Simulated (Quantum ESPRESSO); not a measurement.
# The valence band of MnSb as photoemission sees it, part 11 of 19

What would valence photoemission of MnSb look like, and what sets its shape?

Quantum ESPRESSO 7.5; DFT, PBE, plane waves, ultrasoft GBRV pseudopotentials, scalar-relativistic (the session's first sound run).

So far. Step 6 (With spin–orbit coupling: self-consistent run): The run ends at a pressure of -2.07 GPa. Step 11 (Antiparallel moments: bands): Of the bands kept, 6 cross the Fermi level on this path, both spins counted.

The database entry behind the starting cell differs from later determinations by our own check (a about 0.5 % long), so it need not match the best structure at ambient conditions.

### 13. With LDA: levels for the DOS

Level of this step: DFT, LDA, plane waves, ultrasoft GBRV pseudopotentials, scalar-relativistic (Quantum ESPRESSO).

The levels for the density of states are solved on the fixed potential, without another SCF cycle.

Contents of nscf.in:

```
&control
  calculation = 'nscf'
  prefix = 'pes'
  outdir = './tmp'
  pseudo_dir = './pp'
  verbosity = 'high'
/
&system
  ibrav = 0
  nat = 4
  ntyp = 2
  ecutwfc = 40.0
  ecutrho = 200.0
  occupations = 'smearing'
  nbnd = 44
  smearing = 'fd'
  degauss = 0.00367
  nspin = 2
  starting_magnetization(2) = 0.267
/
&electrons
  conv_thr = 2.4e-08
  mixing_beta = 0.3
  electron_maxstep = 120
  diago_full_acc = .true.
/
ATOMIC_SPECIES
Sb 121.7600 sb_lda_v1.4.uspp.F.UPF
Mn 54.9380 mn_lda_v1.5.uspp.F.UPF
CELL_PARAMETERS angstrom
 4.150000000 0.000000000 0.000000000
 -2.075000000 3.594005426 0.000000000
 0.000000000 0.000000000 5.780000000
ATOMIC_POSITIONS crystal
Sb 0.666666667 0.333333333 0.750000000
Sb 0.333333333 0.666666667 0.250000000
Mn 0.000000000 0.000000000 0.500000000
Mn 0.000000000 0.000000000 0.000000000
K_POINTS automatic
18 18 10 0 0 0
```

The run is started by

```bash
OMP_NUM_THREADS=1 mpirun -n 4 pw.x -nk 4 -in nscf.in > nscf.out
```

The log of the run:

```text
[banner, memory and clock lines left out]
Program PWSCF v.7.5 starts

          URL

     Atomic positions and unit cell read from directory:
     ./tmp/pes.save/

     Message from routine setup:
     using ibrav=0 with symmetry is DISCOURAGED, use correct ibrav instead

     G-vector sticks info

     bravais-lattice index     =            0
     lattice parameter (alat)  =       7.8424  a.u.
     unit-cell volume          =     581.7699 (a.u.)^3
     number of atoms/cell      =            4
     number of atomic types    =            2
     number of electrons       =        60.00
     number of Kohn-Sham states=           44
     kinetic-energy cutoff     =      40.0000  Ry
     charge density cutoff     =     200.0000  Ry
     Exchange-correlation=  SLA  PZ   NOGX NOGC
                           (   1   1   0   0   0   0   0)

     celldm(1)=   7.842363  celldm(2)=   0.000000  celldm(3)=   0.000000
     celldm(4)=   0.000000  celldm(5)=   0.000000  celldm(6)=   0.000000

     crystal axes: (cart. coord. in units of alat)
               a(1) = (   1.000000   0.000000   0.000000 )
               a(2) = (  -0.500000   0.866025   0.000000 )
               a(3) = (   0.000000   0.000000   1.392771 )

     reciprocal axes: (cart. coord. in units 2 pi/alat)
               b(1) = (  1.000000  0.577350 -0.000000 )
               b(2) = (  0.000000  1.154701  0.000000 )
               b(3) = (  0.000000 -0.000000  0.717993 )

     PseudoPot. # 1 for Sb read from file:
     ./pp/sb_lda_v1.4.uspp.F.UPF
     Pseudo is Ultrasoft + core correction, Zval = 15.0
     Generated by new atomic code, or converted to UPF format
     Using radial grid of  891 points,  6 beta functions with:
                l(1) =   0
                l(2) =   0
                l(3) =   1
                l(4) =   1
                l(5) =   2
                l(6) =   2
     Q(r) pseudized with  8 coefficients,  rinner =    1.350   1.350   1.350
                                                       1.350   1.350

     PseudoPot. # 2 for Mn read from file:
     ./pp/mn_lda_v1.5.uspp.F.UPF
     Pseudo is Ultrasoft + core correction, Zval = 15.0
     Generated by new atomic code, or converted to UPF format
     Using radial grid of  859 points,  6 beta functions with:
                l(1) =   0
                l(2) =   0
                l(3) =   1
                l(4) =   1
                l(5) =   2
                l(6) =   2
     Q(r) pseudized with  8 coefficients,  rinner =    0.950   0.950   0.950
                                                       0.950   0.950

     atomic species   valence    mass     pseudopotential
     Sb               15.00   121.76000     Sb( 1.00)
     Mn               15.00    54.93800     Mn( 1.00)

     Starting magnetic structure
     atomic species   magnetization
     Sb              0.000
     Mn              0.267

     24 Sym. Ops., with inversion, found (12 have fractional translation)

                                    s                        frac. trans.

      isym =  1     identity

 cryst.   s( 1) = (     1          0          0      )
                  (     0          1          0      )
                  (     0          0          1      )

 cart.    s( 1) = (  1.0000000  0.0000000  0.0000000 )
                  (  0.0000000  1.0000000  0.0000000 )
                  (  0.0000000  0.0000000  1.0000000 )

      isym =  2     180 deg rotation - cart. axis [0,0,1]

 cryst.   s( 2) = (    -1          0          0      )    f =(  0.0000000 )
                  (     0         -1          0      )       (  0.0000000 )
                  (     0          0          1      )       (  0.5000000 )

 cart.    s( 2) = ( -1.0000000 -0.0000000  0.0000000 )    f =(  0.0000000 )
                  (  0.0000000 -1.0000000  0.0000000 )       (  0.0000000 )
                  (  0.0000000  0.0000000  1.0000000 )       (  0.6963855 )

      isym =  3     180 deg rotation - cart. axis [0,1,0]

 cryst.   s( 3) = (    -1          0          0      )    f =( -0.0000000 )
                  (     1          1          0      )       (  0.0000000 )
                  (     0          0         -1      )       (  0.5000000 )

 cart.    s( 3) = ( -1.0000000  0.0000000  0.0000000 )    f =( -0.0000000 )
                  (  0.0000000  1.0000000  0.0000000 )       (  0.0000000 )
                  (  0.0000000  0.0000000 -1.0000000 )       (  0.6963855 )

      isym =  4     180 deg rotation - cart. axis [1,0,0]

 cryst.   s( 4) = (     1          0          0      )
                  (    -1         -1          0      )
                  (     0          0         -1      )

 cart.    s( 4) = (  1.0000000 -0.0000000  0.0000000 )
                  (  0.0000000 -1.0000000  0.0000000 )
                  (  0.0000000  0.0000000 -1.0000000 )

      isym =  5      60 deg rotation - cryst. axis [0,0,1]

 cryst.   s( 5) = (     1          1          0      )    f =( -0.0000000 )
                  (    -1          0          0      )       (  0.0000000 )
                  (     0          0          1      )       (  0.5000000 )

 cart.    s( 5) = (  0.5000000 -0.8660254  0.0000000 )    f =( -0.0000000 )
                  (  0.8660254  0.5000000  0.0000000 )       (  0.0000000 )
                  (  0.0000000  0.0000000  1.0000000 )       (  0.6963855 )

      isym =  6      60 deg rotation - cryst. axis [0,0,-1]

 cryst.   s( 6) = (     0         -1          0      )    f =( -0.0000000 )
                  (     1          1          0      )       (  0.0000000 )
                  (     0          0          1      )       (  0.5000000 )

 cart.    s( 6) = (  0.5000000  0.8660254  0.0000000 )    f =( -0.0000000 )
                  ( -0.8660254  0.5000000  0.0000000 )       (  0.0000000 )
                  (  0.0000000  0.0000000  1.0000000 )       (  0.6963855 )

      isym =  7     120 deg rotation - cryst. axis [0,0,1]

 cryst.   s( 7) = (     0          1          0      )
                  (    -1         -1          0      )
                  (     0          0          1      )

 cart.    s( 7) = ( -0.5000000 -0.8660254  0.0000000 )
                  (  0.8660254 -0.5000000  0.0000000 )
                  (  0.0000000  0.0000000  1.0000000 )

      isym =  8     120 deg rotation - cryst. axis [0,0,-1]

 cryst.   s( 8) = (    -1         -1          0      )
                  (     1          0          0      )
                  (     0          0          1      )

 cart.    s( 8) = ( -0.5000000  0.8660254  0.0000000 )
                  ( -0.8660254 -0.5000000  0.0000000 )
                  (  0.0000000  0.0000000  1.0000000 )

      isym =  9     180 deg rotation - cryst. axis [1,-1,0]

[...]
Computing kpt #:     3  of   111 on this pool

     Computing kpt #:     4  of   111 on this pool

     Computing kpt #:     5  of   111 on this pool

     Computing kpt #:     6  of   111 on this pool

     Computing kpt #:     7  of   111 on this pool

     Computing kpt #:     8  of   111 on this pool

     Computing kpt #:     9  of   111 on this pool

     Computing kpt #:    10  of   111 on this pool

     Computing kpt #:    11  of   111 on this pool

     Computing kpt #:    12  of   111 on this pool

     Computing kpt #:    13  of   111 on this pool

     Computing kpt #:    14  of   111 on this pool

     Computing kpt #:    15  of   111 on this pool

     Computing kpt #:    16  of   111 on this pool

[...]
Computing kpt #:   104  of   111 on this pool

     Computing kpt #:   105  of   111 on this pool

     Computing kpt #:   106  of   111 on this pool

     Computing kpt #:   107  of   111 on this pool

     Computing kpt #:   108  of   111 on this pool

     Computing kpt #:   109  of   111 on this pool

     Computing kpt #:   110  of   111 on this pool

     Computing kpt #:   111  of   111 on this pool

     ethr =  4.00E-11,  avg # of iterations = 32.5

     End of band structure calculation

 ------ SPIN UP ------------

          k = 0.0000 0.0000 0.0000 (  2499 PWs)   bands (ev):

   -68.4766 -68.4694 -37.6639 -37.6639 -37.6561 -37.6561 -37.4665 -37.3839
   -16.9633 -16.9633 -16.9420 -16.9404 -16.9404 -16.9402 -16.9303 -16.9303
   -16.9290 -16.9290   0.1632   3.0669   6.2093   7.9787   7.9787   8.6597
     9.0706   9.0706   9.3453   9.3453  10.0774  10.0774  11.3882  12.2063
    12.2063  14.0267  14.0267  14.2572  14.7574  15.9944  17.4565  17.4565
    19.1424  19.1424  19.9535  20.7088

     occupation numbers
     1.0000   1.0000   1.0000   1.0000   1.0000   1.0000   1.0000   1.0000
     1.0000   1.0000   1.0000   1.0000   1.0000   1.0000   1.0000   1.0000
     1.0000   1.0000   1.0000   1.0000   1.0000   1.0000   1.0000   1.0000
     1.0000   1.0000   1.0000   1.0000   1.0000   1.0000   0.9990   0.0001
     0.0001   0.0000   0.0000   0.0000   0.0000   0.0000   0.0000   0.0000
     0.0000   0.0000   0.0000   0.0000

          k = 0.0000 0.0000 0.0718 (  2506 PWs)   bands (ev):

   -68.4765 -68.4696 -37.6637 -37.6637 -37.6563 -37.6563 -37.4645 -37.3860
   -16.9629 -16.9629 -16.9419 -16.9413 -16.9413 -16.9402 -16.9299 -16.9299
   -16.9289 -16.9289   0.2049   2.9038   6.4225   8.0052   8.0052   8.6856
     9.0872   9.0872   9.3071   9.3071  10.0212  10.0212  11.3322  12.2977
    12.2977  13.9244  14.0111  14.0111  14.8421  16.2000  17.4113  17.4113
    18.8992  18.8992  19.8034  20.8734

     occupation numbers
     1.0000   1.0000   1.0000   1.0000   1.0000   1.0000   1.0000   1.0000
[...]
0.0000   0.0000   0.0000   0.0000

          k = 0.0000 0.0000 0.1436 (  2476 PWs)   bands (ev):

[...]
18.4151  18.4151  19.4740  20.2184

     occupation numbers
[...]
0.0000   0.0000   0.0000   0.0000

          k = 0.0000 0.0000 0.2154 (  2470 PWs)   bands (ev):

[...]
17.9353  17.9353  19.1263  19.3570

     occupation numbers
[...]
0.0000   0.0000   0.0000   0.0000

          k = 0.0000 0.0000 0.2872 (  2452 PWs)   bands (ev):

[...]
17.5541  17.5541  18.8317  18.8456

     occupation numbers
[...]
0.0000   0.0000   0.0000   0.0000

          k = 0.0000 0.0000-0.3590 (  2422 PWs)   bands (ev):

[...]
17.3092  17.3092  18.7041  18.7041

     occupation numbers
[...]
0.0000   0.0000   0.0000   0.0000

          k = 0.0000 0.0642 0.0000 (  2487 PWs)   bands (ev):

[...]
18.7849  18.9689  19.5979  20.9114

     occupation numbers
[...]
0.0000   0.0000   0.0000   0.0000

          k = 0.0000 0.0642 0.0718 (  2490 PWs)   bands (ev):

[...]
18.5160  18.8157  19.7397  20.8518

     occupation numbers
[...]
0.0000   0.0000   0.0000   0.0000

          k = 0.0000 0.0642 0.1436 (  2483 PWs)   bands (ev):

[...]
occupation numbers
[...]
k = 0.0000 0.0642 0.2154 (  2467 PWs)   bands (ev):

[...]
occupation numbers
[...]
k = 0.0000 0.0642 0.2872 (  2459 PWs)   bands (ev):

[...]
occupation numbers
[...]
k = 0.0000 0.0642-0.3590 (  2450 PWs)   bands (ev):

[...]
occupation numbers
[...]
k = 0.0000 0.1283 0.0000 (  2481 PWs)   bands (ev):

[...]
occupation numbers
[...]
k = 0.0000 0.1283 0.0718 (  2484 PWs)   bands (ev):

[...]
occupation numbers
[...]
k = 0.0000 0.1283 0.1436 (  2477 PWs)   bands (ev):

[...]
occupation numbers
[...]
k = 0.0000 0.1283 0.2154 (  2473 PWs)   bands (ev):

[...]
occupation numbers
[...]
k = 0.0000 0.1283 0.2872 (  2461 PWs)   bands (ev):

[...]
k = 0.0000 0.1283-0.3590 (  2456 PWs)   bands (ev):

[...]
k = 0.0000 0.1925 0.0000 (  2480 PWs)   bands (ev):

[...]
k = 0.0000 0.1925-0.3590 (  2468 PWs)   bands (ev):

[...]
k = 0.0000 0.2566-0.3590 (  2486 PWs)   bands (ev):

[...]
k = 0.0000 0.3208-0.3590 (  2490 PWs)   bands (ev):

[...]
1.0000
[... cut ...]
  1.0000   1.0000   1.0000
[...]
k = 0.1111 0.2566-0.3590 (  2482 PWs)   bands (ev):

[...]
k = 0.1111 0.3208-0.3590 (  2488 PWs)   bands (ev):

[...]
k = 0.1111 0.3849 0.0718 (  2481 PWs)   bands (ev):

[...]
occupation numbers
[...]
k = 0.1111 0.3849 0.1436 (  2482 PWs)   bands (ev):

[...]
occupation numbers
[...]
k = 0.1111 0.3849 0.2154 (  2482 PWs)   bands (ev):

[...]
occupation numbers
[...]
k = 0.1111 0.3849 0.2872 (  2485 PWs)   bands (ev):

[...]
occupation numbers
[...]
k = 0.1111 0.3849-0.3590 (  2490 PWs)   bands (ev):

[...]
19.7859  19.7859  21.4741  21.4741

     occupation numbers
[...]
0.0000   0.0000   0.0000   0.0000

          k = 0.1111 0.4491 0.0000 (  2469 PWs)   bands (ev):

[...]
20.1356  22.2150  22.5997  22.9812

     occupation numbers
[...]
0.0000   0.0000   0.0000   0.0000

          k = 0.1111 0.4491 0.0718 (  2477 PWs)   bands (ev):

[...]
20.1732  21.6884  22.6044  22.9940

     occupation numbers
[...]
0.0000   0.0000   0.0000   0.0000

          k = 0.1111 0.4491 0.1436 (  2482 PWs)   bands (ev):

[...]
20.2801  21.1981  22.2019  22.6415

     occupation numbers
[...]
1.0000   1.0000   1.0000   1.0000   1.0000   1.0000   1.0000   1.0000
     1.0000   1.0000   1.0000   1.0000   1.0000   1.0000   1.0000   1.0000
     1.0000   1.0000   0.9998   0.0001   0.0000   0.0000   0.0000   0.0000
     0.0000   0.0000   0.0000   0.0000   0.0000   0.0000   0.0000   0.0000
     0.0000   0.0000   0.0000   0.0000

          k = 0.1111 0.4491 0.2154 (  2488 PWs)   bands (ev):

   -64.9504 -64.9455 -34.2127 -34.2116 -34.2068 -34.2060 -34.1223 -34.0647
   -16.9849 -16.9824 -16.9777 -16.9686 -16.9649 -16.9623 -16.9537 -16.9533
   -16.9497 -16.9487   1.9234   2.6333   6.9293   7.6401   9.0364   9.6820
     9.9573  10.4378  11.4996  12.1537  12.3213  12.4939  12.6544  12.804
```

It took 2 min on 4 MPI ranks of Arm Neoverse V2, shared host; 8.1 min of CPU time.

Numbers from this step:

- Fermi energy: 11.73 eV

(Part 11 of 19 ends here.)

[Logs are printed without paths, hosts, clocks, repeated set-up lines and the standing remarks that a program may print on its own settings, such as how far it seeks lower states.]

[Hosts, paths, dates, database ids (printed as entryN), source tags and the programs' standing remarks are cut or masked in the printed files.]

[Maps of the electrostatic potential energy from the unnamed code leave out the sawtooth potential of an applied field or a dipole correction, so their vacuum need not be flat; work functions include it.]

[Peak lists hold at most the 14 tallest peaks of each spectrum; further lines can be left out.]
